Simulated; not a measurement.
# Strain and the band edges of TiO2 (Rutile)

Wanted: volume and shear deformation potentials of TiO2 (Rutile), with elastic constants from the same runs. The cell was relaxed beforehand at this level; its volume lies 0.6 % under that of the starting entry.

Main program and level: unnamed code; DFT PBEsol, scalar-relativistic, plane waves, PAW; PAW set soft_1.

**Measured values to reproduce.**

For TiO2, rutile (bulk substrate material, quoted from earlier work), “Strain-stabilized superconductivity” (2020, arxiv:2005.06543) quotes earlier work: lattice constant a 4.594 Å [literature value for the substrate]; lattice constant c 2.959 Å [literature value for the substrate].

For TiO2, rutile (bulk crystal), “Polaron-induced phonon localization and stiffening in rutile TiO2” (2016, arxiv:1612.05679) quotes earlier work: band gap (experimental band gap, quoted) 3.03 eV [literature value quoted in passing in the theory discussion; measurement method and …].

**1. Starting point**

The structure is tetragonal, space group P4_2/mnm (No. 136). The conventional cell has a = 4.591 Å, b = 4.591 Å, c = 2.939 Å, α = 90.00°, β = 90.00°, γ = 90.00°. Nearest to Ti lie 6 O at 1.94 to 1.98 Å. O has 3 Ti at 1.94 to 1.98 Å nearest. Farther neighbours and most contacts between anions are not listed.

**2. Tighter thresholds**

The runs that follow take small differences, which need a base closer to rest than an ordinary relaxation gives.

Contents of input.yaml:

```yaml
crystal:
  lattice:
    - [4.5912977014, 0.0, 0.0]
    - [0.0, 4.5912977014, 0.0]
    - [0.0, 0.0, 2.9392382462]
  atoms:
    - { symbol: Ti, position: [0.0, 0.0, 0.0] }
    - { symbol: Ti, position: [0.5, 0.5, 0.5] }
    - { symbol: O, position: [0.3044008497, 0.3044008497, 0.0] }
    - { symbol: O, position: [0.1955991503, 0.8044008497, 0.5] }
    - { symbol: O, position: [0.6955991503, 0.6955991503, 0.0] }
    - { symbol: O, position: [0.8044008497, 0.1955991503, 0.5] }
kpoints:
  mp_grid: { grid: [6, 6, 8] }
hamiltonian:
  xc: pbesol
  pseudopotentials: { kind: paw, paw: { folder: soft_1 }, xc_functional: pbe }
scf:
  occupations: { method: fixed }
output:
  forces: true
  stress: true
  eigenvalues: true
basis:
  ecutwfc: 600.0
relax:
  adjacent_minimum: "off"
  f_tol: 0.001
  max_steps: 60
  cell: { stress_tol: 0.01 }
```

Started as:

```sh
$ dft run input.yaml --threads 4 --pin off --max-ram 16384MiB --backend cpu --events-out ev --progress --plain --runs-dir out
```

Numbers of over 12 decimals in the logs are rounded to 6 here.

The program printed:

```text
Engine: dft, aarch64-unknown-linux-gnu
Pseudopotentials: kind: paw
Pseudopotential: Ti, paw, valence charge 12, recommended cutoff 420 eV (normal), soft_1/Ti.paw
Pseudopotential: O, paw, valence charge 6, recommended cutoff 420 eV (normal), soft_1/O.paw
Functional definition: PBEsol
  exchange = pbesol_x
  correlation = pbesol_c
Crystal: 6 atoms, lattice volume = 61.959 Å³
[...]
cell:  # Å, volume = 61.9620 Å³
    - [4.591558, 0.0, 0.0]
    - [0.0, 4.591558, 0.0]
    - [0.0, 0.0, 2.939040]
  atoms:
    - { symbol: Ti, position: [0, 0, 0.0] }
    - { symbol: Ti, position: [0.5, 0.5, 0.5] }
    - { symbol: O, position: [0.304424, 0.304424, 0.0] }
    - { symbol: O, position: [0.195576, 0.804424, 0.5] }
    - { symbol: O, position: [0.695576, 0.695576, 0.0] }
    - { symbol: O, position: [0.804424, 0.195576, 0.5] }
[key lines of the parts left out:]
SCF converged after 5 iterations
Free energy (F): -7199.644577 eV
Fermi energy:    9.034321 eV
P = ⅓ Tr σ = 0.0053 GPa (0.053 kbar)
```

The job ended after 8.8 s (4 threads of Arm Neoverse V1, shared host; peak memory 0.48 GiB).

Little changed from the start: no atom moved by 0.005 Å and no cell edge by 0.1 %.

Numbers from this step:

| Item | Value |
| --- | --- |
| free energy | -7199.6446 eV |
| pressure | 0.005350 GPa |
| energy per atom | -1199.9408 eV |
| volume per atom | 10.33 Å³/atom |
| VBM k | 0, 0, 0 |
| CBM k | 0, 0, 0 |
| gap on the ground-state mesh | 1.872 eV |
| direct gap on the ground-state mesh | 1.872 eV |

**3. Curvature at the band edges**

The curvature is taken from levels at small steps around each extremum, in 13 directions and at two step lengths.

Contents of input.yaml:

```yaml
crystal:
  lattice:
    - [4.591557563, 0.0, 0.0]
    - [0.0, 4.591557563, 0.0]
    - [0.0, 0.0, 2.9390402407]
  atoms:
    - { symbol: Ti, position: [0.0, 0.0, 0.0] }
    - { symbol: Ti, position: [0.5, 0.5, 0.5] }
    - { symbol: O, position: [0.3044241433, 0.3044241433, 0.0] }
    - { symbol: O, position: [0.1955758567, 0.8044241433, 0.5] }
    - { symbol: O, position: [0.6955758567, 0.6955758567, 0.0] }
    - { symbol: O, position: [0.8044241433, 0.1955758567, 0.5] }
kpoints:
  mp_grid: { grid: [6, 6, 8] }
hamiltonian:
  xc: pbesol
  pseudopotentials: { kind: paw, paw: { folder: soft_1 }, xc_functional: pbe }
scf:
  occupations: { method: gaussian, width: 0.01 }
  n_extra_bands: 12
output:
  eigenvalues: true
  eigenstates:
    kpoints:
      - [0.0, 0.0, 0.0]
      - [0.005846153, 0.0, 0.0]
      - [0.0, 0.005846153, 0.0]
      - [0.0, 0.0, 0.003742102]
      - [0.004133854, 0.004133854, 0.0]
      - [0.004133854, -0.004133854, 0.0]
      - [0.004133854, 0.0, 0.002646066]
      - [0.004133854, 0.0, -0.002646066]
      [... 204 more points cut here ...]
basis:
  ecutwfc: 600.0
checkpoint:
  read: start.run
  write: ck
  compress: false
  write_wavefunctions: false
  write_every: 100000
```

The program printed:

```text
Warning: checkpoint.read: basis.xc_grid differs: saved 2, current 1 (points along each axis for each point of the dense box; where the key is left out runs that use forces, runs that use the stress, dielectric runs by a finite field, finite-displacement phonons, runs of phonons.displacement_patterns under a GGA or a meta-GGA, phonons by method: dfpt, dielectric runs by the response, runs on support functions, runs on [...]
[...]
--- Band table (eV; the first three rows and the last of 50) ---
  k-point 0: bands = [... 20 lower, 8.3647, 8.5922, 8.5922, 9.0343, 10.9066, 11.1852, 11.4818, 11.5783, ... 8 higher]
  k-point 1: bands = [... 20 lower, 7.7155, 8.2754, 8.2754, 8.9584, 11.2934, 11.3445, 11.3751, 11.7778, ... 8 higher]
  k-point 2: bands = [... 20 lower, 7.2401, 7.5302, 7.5302, 8.5689, 11.2854, 11.6138, 11.9176, 12.2152, ... 8 higher]
  k-point 49: bands = [... 20 lower, 7.7315, 7.7315, 8.3624, 8.3624, 11.6595, 11.6595, 12.2747, 12.2747, ... 8 higher]
[key lines of the parts left out:]
SCF converged after 2 iterations
Free energy (F): -7199.644588 eV
Fermi energy:    9.970476 eV
```

The job ended after 7.7 s (4 threads; peak memory 0.61 GiB).

Numbers from this step:

* gap: 1.872 eV
* least direct gap at the extrema: 1.872 eV

Principal masses from central differences at 0.008 and 0.03 1/Å; none where several bands meet, where no mass tensor could be fitted or where the gap at the point is too small for a parabola. Band extrema:

```
      band  point    k1    k2    k3  valleys in the zone  degeneracy  E - E_VBM (eV)  direct gap there (eV)  m1 (m_e)  m2 (m_e)  m3 (m_e)  DOS mass of one valley (m_e)  conductivity mass (m_e)  non-parabolicity (1/eV)
conduction      Γ     0     0     0                    1           1           1.872                  1.872     0.537      1.12      1.12                         0.878                    0.824                        -
conduction      M  -0.5  -0.5     0                    1           2           1.907                  2.978         -         -         -                             -                        -                        -
conduction      R     0  -0.5  -0.5                    2           2           1.912                  2.958         -         -         -                             -                        -                        -
   valence      Γ     0     0     0                    1           1               0                  1.872      2.74      2.74      4.52                          3.24                     3.16                        -
```

The refined gap is 1.872 eV, within a few meV of the value on the ground-state mesh.

**4. Strained cell: uniform, +0.5 %**

Uniform scaling of the cell gives the volume potentials and the stiffness against it.

The cell differs from the one that the last finished run ended in (a 4.592 → 4.615 Å, b 4.592 → 4.615 Å, c 2.939 → 2.954 Å).

Contents of input.yaml:

```yaml
crystal:
  lattice:
    - [4.6145153508, 0.0, 0.0]
    - [0.0, 4.6145153508, 0.0]
    - [0.0, 0.0, 2.9537354419]
  atoms:
    - { symbol: Ti, position: [0.0, 0.0, 0.0] }
    - { symbol: Ti, position: [0.5, 0.5, 0.5] }
    - { symbol: O, position: [0.3044241433, 0.3044241433, 0.0] }
    - { symbol: O, position: [0.1955758567, 0.8044241433, 0.5] }
    - { symbol: O, position: [0.6955758567, 0.6955758567, 0.0] }
    - { symbol: O, position: [0.8044241433, 0.1955758567, 0.5] }
kpoints:
  mp_grid: { grid: [4, 4, 6] }
hamiltonian:
  xc: pbesol
  pseudopotentials: { kind: paw, paw: { folder: soft_1 }, xc_functional: pbe }
scf:
  occupations: { method: gaussian, width: 0.01 }
  n_extra_bands: 9
output:
  forces: true
  stress: true
  eigenvalues: true
  eigenstates:
    kpoints:
      - [0.0, 0.0, 0.0]
      - [0.5, 0.5, 0.0]
      - [0.0, 0.5, 0.5]
      - [0.5, 0.0, 0.5]
      - [0.0, 0.0, 0.0]
  write_potential: true
  volumetric_format: npy
basis:
  ecutwfc: 600.0
relax:
  adjacent_minimum: "off"
  f_tol: 0.002
  max_steps: 30
```

The program printed:

```text
[...]
--- Relaxed structure (4 steps of the walk, 4 accepted, 0 SCFs on fresh bases) ---
  F+E_penalty+E_count = -7199.63362086 eV   max|allowed force component| = 3.045e-4 eV/Å
  atoms:
    - { symbol: Ti, position: [0.0, 0, 0.0] }
    - { symbol: Ti, position: [0.5, 0.5, 0.5] }
    - { symbol: O, position: [0.305017, 0.305017, 0.0] }
    - { symbol: O, position: [0.194983, 0.805017, 0.5] }
    - { symbol: O, position: [0.694983, 0.694983, 0.0] }
    - { symbol: O, position: [0.805017, 0.194983, 0.5] }
[key lines of the parts left out:]
SCF converged after 3 iterations
Free energy (F): -7199.633621 eV
Fermi energy:    9.734354 eV
P = ⅓ Tr σ = -3.3564 GPa (-33.564 kbar)
```

Elapsed: 4.8 s, on 4 threads; peak memory 0.44 GiB; 18 s of CPU time.

No atom moved by 0.005 Å in the relaxation.

A gap read on the k-mesh alone can miss the band edges.

From the run's Fermi level; bands 1 to 24 are filled. Levels at the listed points:

```csv
k1,k2,k3,band 22 (eV),band 23 (eV),band 24 (eV),band 25 (eV),band 26 (eV),band 27 (eV)
0,0,0,-1.357,-1.357,-0.9295,0.9295,1.213,1.495
0.5,0.5,0,-2.192,-1.976,-1.976,0.966,0.966,1.598
0,0.5,0.5,-2.976,-1.946,-1.946,0.9625,0.9625,2.291
0.5,0,0.5,-2.976,-1.946,-1.946,0.9625,0.9625,2.291
0,0,0,-1.357,-1.357,-0.9295,0.9295,1.213,1.495
```

The pressure is -3.36 GPa.

**5. Strained cell: uniform, -0.5 %**

The opposite sign, so that central differences cancel the even orders.

The cell differs from the one that the last finished run ended in (a 4.615 → 4.569 Å, b 4.615 → 4.569 Å, c 2.954 → 2.924 Å).

Changes to input.yaml since step 4:

```diff
@@ -2,5 +2,5 @@
   lattice:
-    - [4.6145153508, 0.0, 0.0]
-    - [0.0, 4.6145153508, 0.0]
-    - [0.0, 0.0, 2.9537354419]
+    - [4.5685997752, 0.0, 0.0]
+    - [0.0, 4.5685997752, 0.0]
+    - [0.0, 0.0, 2.9243450395]
   atoms:
```

The program printed:

```text
[...]
Crystal: 6 atoms, lattice volume = 61.037 Å³
Basis set: ecut = 600 eV, 2023 PW (Γ), exchange–correlation on 80×80×48 points (8 copies of the dense FFT grid, shifted against one another)
Bands: 33, of which v1, the nominal top of the filled ones, is band 24 counted from 1 (23 counted from 0)
Symmetry: 16 space group operations
[...]
--- Relaxed structure (4 steps of the walk, 4 accepted, 0 SCFs on fresh bases) ---
  F+E_penalty+E_count = -7199.63313218 eV   max|allowed force component| = 5.663e-5 eV/Å
  atoms:
    - { symbol: Ti, position: [0, 0, 0] }
    - { symbol: Ti, position: [0.5, 0.5, 0.500000] }
    - { symbol: O, position: [0.303869, 0.303869, 0] }
    - { symbol: O, position: [0.196131, 0.803869, 0.500000] }
    - { symbol: O, position: [0.696131, 0.696131, 0] }
    - { symbol: O, position: [0.803869, 0.196131, 0.500000] }
[key lines of the parts left out:]
SCF converged after 4 iterations
Free energy (F): -7199.633132 eV
Fermi energy:    10.210494 eV
P = ⅓ Tr σ = 3.6391 GPa (36.391 kbar)
```

Wall time 4.8 s (4 threads); peak memory 0.44 GiB.

Hardly anything moved in the relaxation; the energy changed by under 0.2 meV an atom.

From the run's Fermi level; bands 1 to 24 are filled. Levels at the listed points:

```csv
k1,k2,k3,band 22 (eV),band 23 (eV),band 24 (eV),band 25 (eV),band 26 (eV),band 27 (eV)
0,0,0,-1.398,-1.398,-0.9425,0.9425,1.218,1.528
0.5,0.5,0,-2.232,-2.036,-2.036,0.9763,0.9763,1.662
0,0.5,0.5,-3.054,-2.018,-2.018,0.9881,0.9881,2.408
0.5,0,0.5,-3.054,-2.018,-2.018,0.9881,0.9881,2.408
0,0,0,-1.398,-1.398,-0.9425,0.9425,1.218,1.528
```

The pressure is 3.64 GPa.

**6. Strained cell: along x, +0.5 %**

A stretch along x gives the potentials and stresses for that axis.

The cell differs from the one that the last finished run ended in (a 4.569 → 4.615 Å, b 4.569 → 4.592 Å, c 2.924 → 2.939 Å).

Changes to input.yaml since step 5:

```diff
@@ -2,5 +2,5 @@
   lattice:
-    - [4.5685997752, 0.0, 0.0]
-    - [0.0, 4.5685997752, 0.0]
-    - [0.0, 0.0, 2.9243450395]
+    - [4.6145153508, 0.0, 0.0]
+    - [0.0, 4.591557563, 0.0]
+    - [0.0, 0.0, 2.9390402407]
   atoms:
```

The program printed:

```text
[...]
Crystal: 6 atoms, lattice volume = 62.272 Å³
Basis set: ecut = 600 eV, 2071 PW (Γ), exchange–correlation on 80×80×48 points (8 copies of the dense FFT grid, shifted against one another)
Bands: 33, of which v1, the nominal top of the filled ones, is band 24 counted from 1 (23 counted from 0)
Symmetry: 8 space group operations
[...]
--- Relaxed structure (4 steps of the walk, 4 accepted, 0 SCFs on fresh bases) ---
  F+E_penalty+E_count = -7199.64217137 eV   max|allowed force component| = 1.323e-4 eV/Å
  atoms:
    - { symbol: Ti, position: [0, 0, 0.0] }
    - { symbol: Ti, position: [0.5, 0.5, 0.5] }
    - { symbol: O, position: [0.305654, 0.303551, 0.0] }
    - { symbol: O, position: [0.194346, 0.803551, 0.5] }
    - { symbol: O, position: [0.694346, 0.696449, 0.0] }
    - { symbol: O, position: [0.805654, 0.196449, 0.5] }
[key lines of the parts left out:]
SCF converged after 2 iterations
Free energy (F): -7199.642171 eV
Fermi energy:    9.884258 eV
P = ⅓ Tr σ = -1.0374 GPa (-10.374 kbar)
```

Wall time 6.6 s (4 threads); peak memory 0.46 GiB.

The steps of the relaxation:

| step | energy less that of the first step (eV) | largest force component (eV/Å) |
| --- | --- | --- |
| 1 | 0.0000 | 0.0230 |
| 2 | -0.0001 | 0.0144 |
| 3 | -0.0002 | 0.0001 |
| 4 | -0.0002 | 0.0001 |

Forces are held to the 8 operations that the run works with; a distortion that breaks them can't arise in this run.

Final coordinates:

```xyz
6
Lattice="4.6145 0.0000 0.0000 0.0000 4.5916 0.0000 0.0000 0.0000 2.9390" Properties=species:S:1:pos:R:3 pbc="T T T"
Ti    0.0000    0.0000    0.0000
Ti    2.3073    2.2958    1.4695
O     1.4104    1.3938    0.0000
O     0.8968    3.6895    1.4695
O     3.2041    3.1978    0.0000
O     3.7177    0.9020    1.4695
```

From the run's Fermi level; bands 1 to 24 are filled. Levels at the listed points:

```
 k1   k2   k3  band 22 (eV)  band 23 (eV)  band 24 (eV)  band 25 (eV)  band 26 (eV)  band 27 (eV)
  0    0    0        -1.379        -1.362       -0.9361        0.9361         1.212         1.519
0.5  0.5    0        -2.191        -1.997        -1.997        0.9694        0.9694         1.631
  0  0.5  0.5        -3.003        -1.949        -1.949        0.9818        0.9818         2.353
0.5    0  0.5        -2.998        -1.986        -1.986         0.969         0.969         2.353
  0    0    0        -1.379        -1.362       -0.9361        0.9361         1.212         1.519
```

**7. Strained cell: along x, -0.5 %**

The same strain reversed: the difference of the two runs gives the linear term.

The cell differs from the one that the last finished run ended in (a 4.615 → 4.569 Å).

Changes to input.yaml since step 6:

```diff
@@ -2,3 +2,3 @@
   lattice:
-    - [4.6145153508, 0.0, 0.0]
+    - [4.5685997752, 0.0, 0.0]
     - [0.0, 4.591557563, 0.0]
```

The program printed:

```text
[...]
Crystal: 6 atoms, lattice volume = 61.652 Å³
Basis set: ecut = 600 eV, 2035 PW (Γ), exchange–correlation on 80×80×48 points (8 copies of the dense FFT grid, shifted against one another)
Bands: 33, of which v1, the nominal top of the filled ones, is band 24 counted from 1 (23 counted from 0)
Symmetry: 8 space group operations
[...]
--- Relaxed structure (3 steps of the walk, 3 accepted, 0 SCFs on fresh bases) ---
  F+E_penalty+E_count = -7199.64218002 eV   max|allowed force component| = 2.067e-4 eV/Å
  atoms:
    - { symbol: Ti, position: [0, 0, 0.0] }
    - { symbol: Ti, position: [0.5, 0.500000, 0.5] }
    - { symbol: O, position: [0.303038, 0.305457, 0.0] }
    - { symbol: O, position: [0.196962, 0.805457, 0.5] }
    - { symbol: O, position: [0.696962, 0.694543, 0.0] }
    - { symbol: O, position: [0.803038, 0.194543, 0.5] }
[key lines of the parts left out:]
SCF converged after 6 iterations
Free energy (F): -7199.642180 eV
Fermi energy:    10.056593 eV
P = ⅓ Tr σ = 1.0821 GPa (10.821 kbar)
```

The job ended after 5.9 s (4 threads; peak memory 0.46 GiB; 22 s of CPU time).

The steps of the relaxation:

```
step  energy less that of the first step (eV)  largest force component (eV/Å)
   1                                   0.0000                          0.0223
   2                                  -0.0001                          0.0142
   3                                  -0.0002                          0.0002
```

Forces are held to the 8 operations that the run works with; a distortion that breaks them can't arise in this run.

The relaxed structure:

```cif
data_structure
_symmetry_space_group_name_H-M 'P 1'
_symmetry_Int_Tables_number 1
_cell_length_a 4.5686
_cell_length_b 4.5916
_cell_length_c 2.9390
_cell_angle_alpha 90.000
_cell_angle_beta 90.000
_cell_angle_gamma 90.000
_cell_volume 61.65
loop_
_atom_site_label
_atom_site_type_symbol
_atom_site_fract_x
_atom_site_fract_y
_atom_site_fract_z
_atom_site_occupancy
Ti1 Ti 0.00000 0.00000 0.00000 1
Ti2 Ti 0.50000 0.50000 0.50000 1
O3 O 0.30304 0.30546 0.00000 1
O4 O 0.19696 0.80546 0.50000 1
O5 O 0.69696 0.69454 0.00000 1
O6 O 0.80304 0.19454 0.50000 1
```

From the run's Fermi level; bands 1 to 24 are filled. Levels at the listed points:

| k1 | k2 | k3 | band 22 (eV) | band 23 (eV) | band 24 (eV) | band 25 (eV) | band 26 (eV) | band 27 (eV) |
| --- | --- | --- | --- | --- | --- | --- | --- | --- |
| 0 | 0 | 0 | -1.392 | -1.375 | -0.9369 | 0.9369 | 1.218 | 1.504 |
| 0.5 | 0.5 | 0 | -2.233 | -2.015 | -2.015 | 0.9729 | 0.9729 | 1.629 |
| 0 | 0.5 | 0.5 | -3.024 | -2.015 | -2.015 | 0.9685 | 0.9685 | 2.345 |
| 0.5 | 0 | 0.5 | -3.032 | -1.977 | -1.977 | 0.9829 | 0.9829 | 2.345 |
| 0 | 0 | 0 | -1.392 | -1.375 | -0.9369 | 0.9369 | 1.218 | 1.504 |

**8. Strained cell: along z, +0.5 %**

A stretch along z gives the potentials and stresses for that axis.

The cell differs from the one that the last finished run ended in (a 4.569 → 4.592 Å, c 2.939 → 2.954 Å).

Changes to input.yaml since step 7:

```diff
@@ -2,5 +2,5 @@
   lattice:
-    - [4.5685997752, 0.0, 0.0]
+    - [4.591557563, 0.0, 0.0]
     - [0.0, 4.591557563, 0.0]
-    - [0.0, 0.0, 2.9390402407]
+    - [0.0, 0.0, 2.9537354419]
   atoms:
```

The program printed:

```text
[...]
Crystal: 6 atoms, lattice volume = 62.272 Å³
Basis set: ecut = 600 eV, 2063 PW (Γ), exchange–correlation on 80×80×48 points (8 copies of the dense FFT grid, shifted against one another)
Bands: 33, of which v1, the nominal top of the filled ones, is band 24 counted from 1 (23 counted from 0)
Symmetry: 16 space group operations
[...]
--- Relaxed structure (3 steps of the walk, 3 accepted, 0 SCFs on fresh bases) ---
  F+E_penalty+E_count = -7199.64119460 eV   max|allowed force component| = 5.050e-5 eV/Å
  atoms:
    - { symbol: Ti, position: [0, 0, 0.0] }
    - { symbol: Ti, position: [0.5, 0.5, 0.5] }
    - { symbol: O, position: [0.304637, 0.304637, 0.0] }
    - { symbol: O, position: [0.195363, 0.804637, 0.5] }
    - { symbol: O, position: [0.695363, 0.695363, 0.0] }
    - { symbol: O, position: [0.804637, 0.195363, 0.5] }
[key lines of the parts left out:]
SCF converged after 5 iterations
Free energy (F): -7199.641195 eV
Fermi energy:    9.904701 eV
P = ⅓ Tr σ = -1.3467 GPa (-13.467 kbar)
```

Wall time 3.9 s (4 threads); peak memory 0.44 GiB; 14 s of CPU time.

From the run's Fermi level; bands 1 to 24 are filled. Levels at the listed points:

```csv
k1,k2,k3,band 22 (eV),band 23 (eV),band 24 (eV),band 25 (eV),band 26 (eV),band 27 (eV)
0,0,0,-1.371,-1.371,-0.9296,0.9296,1.217,1.48
0.5,0.5,0,-2.233,-1.994,-1.994,0.9687,0.9687,1.596
0,0.5,0.5,-3.002,-1.974,-1.974,0.9627,0.9627,2.283
0.5,0,0.5,-3.002,-1.974,-1.974,0.9627,0.9627,2.283
0,0,0,-1.371,-1.371,-0.9296,0.9296,1.217,1.48
```

(Continued in part 2 of 2.)

[Launcher and loader lines and one remark on files are left out of these logs.]

[Logs are printed without paths, hosts, clocks, repeated set-up lines and the standing remarks that a program may print on its own settings, such as how far it seeks lower states.]

[Hosts, paths, dates, database ids (printed as entryN), source tags and the programs' standing remarks are cut or masked in the printed files.]
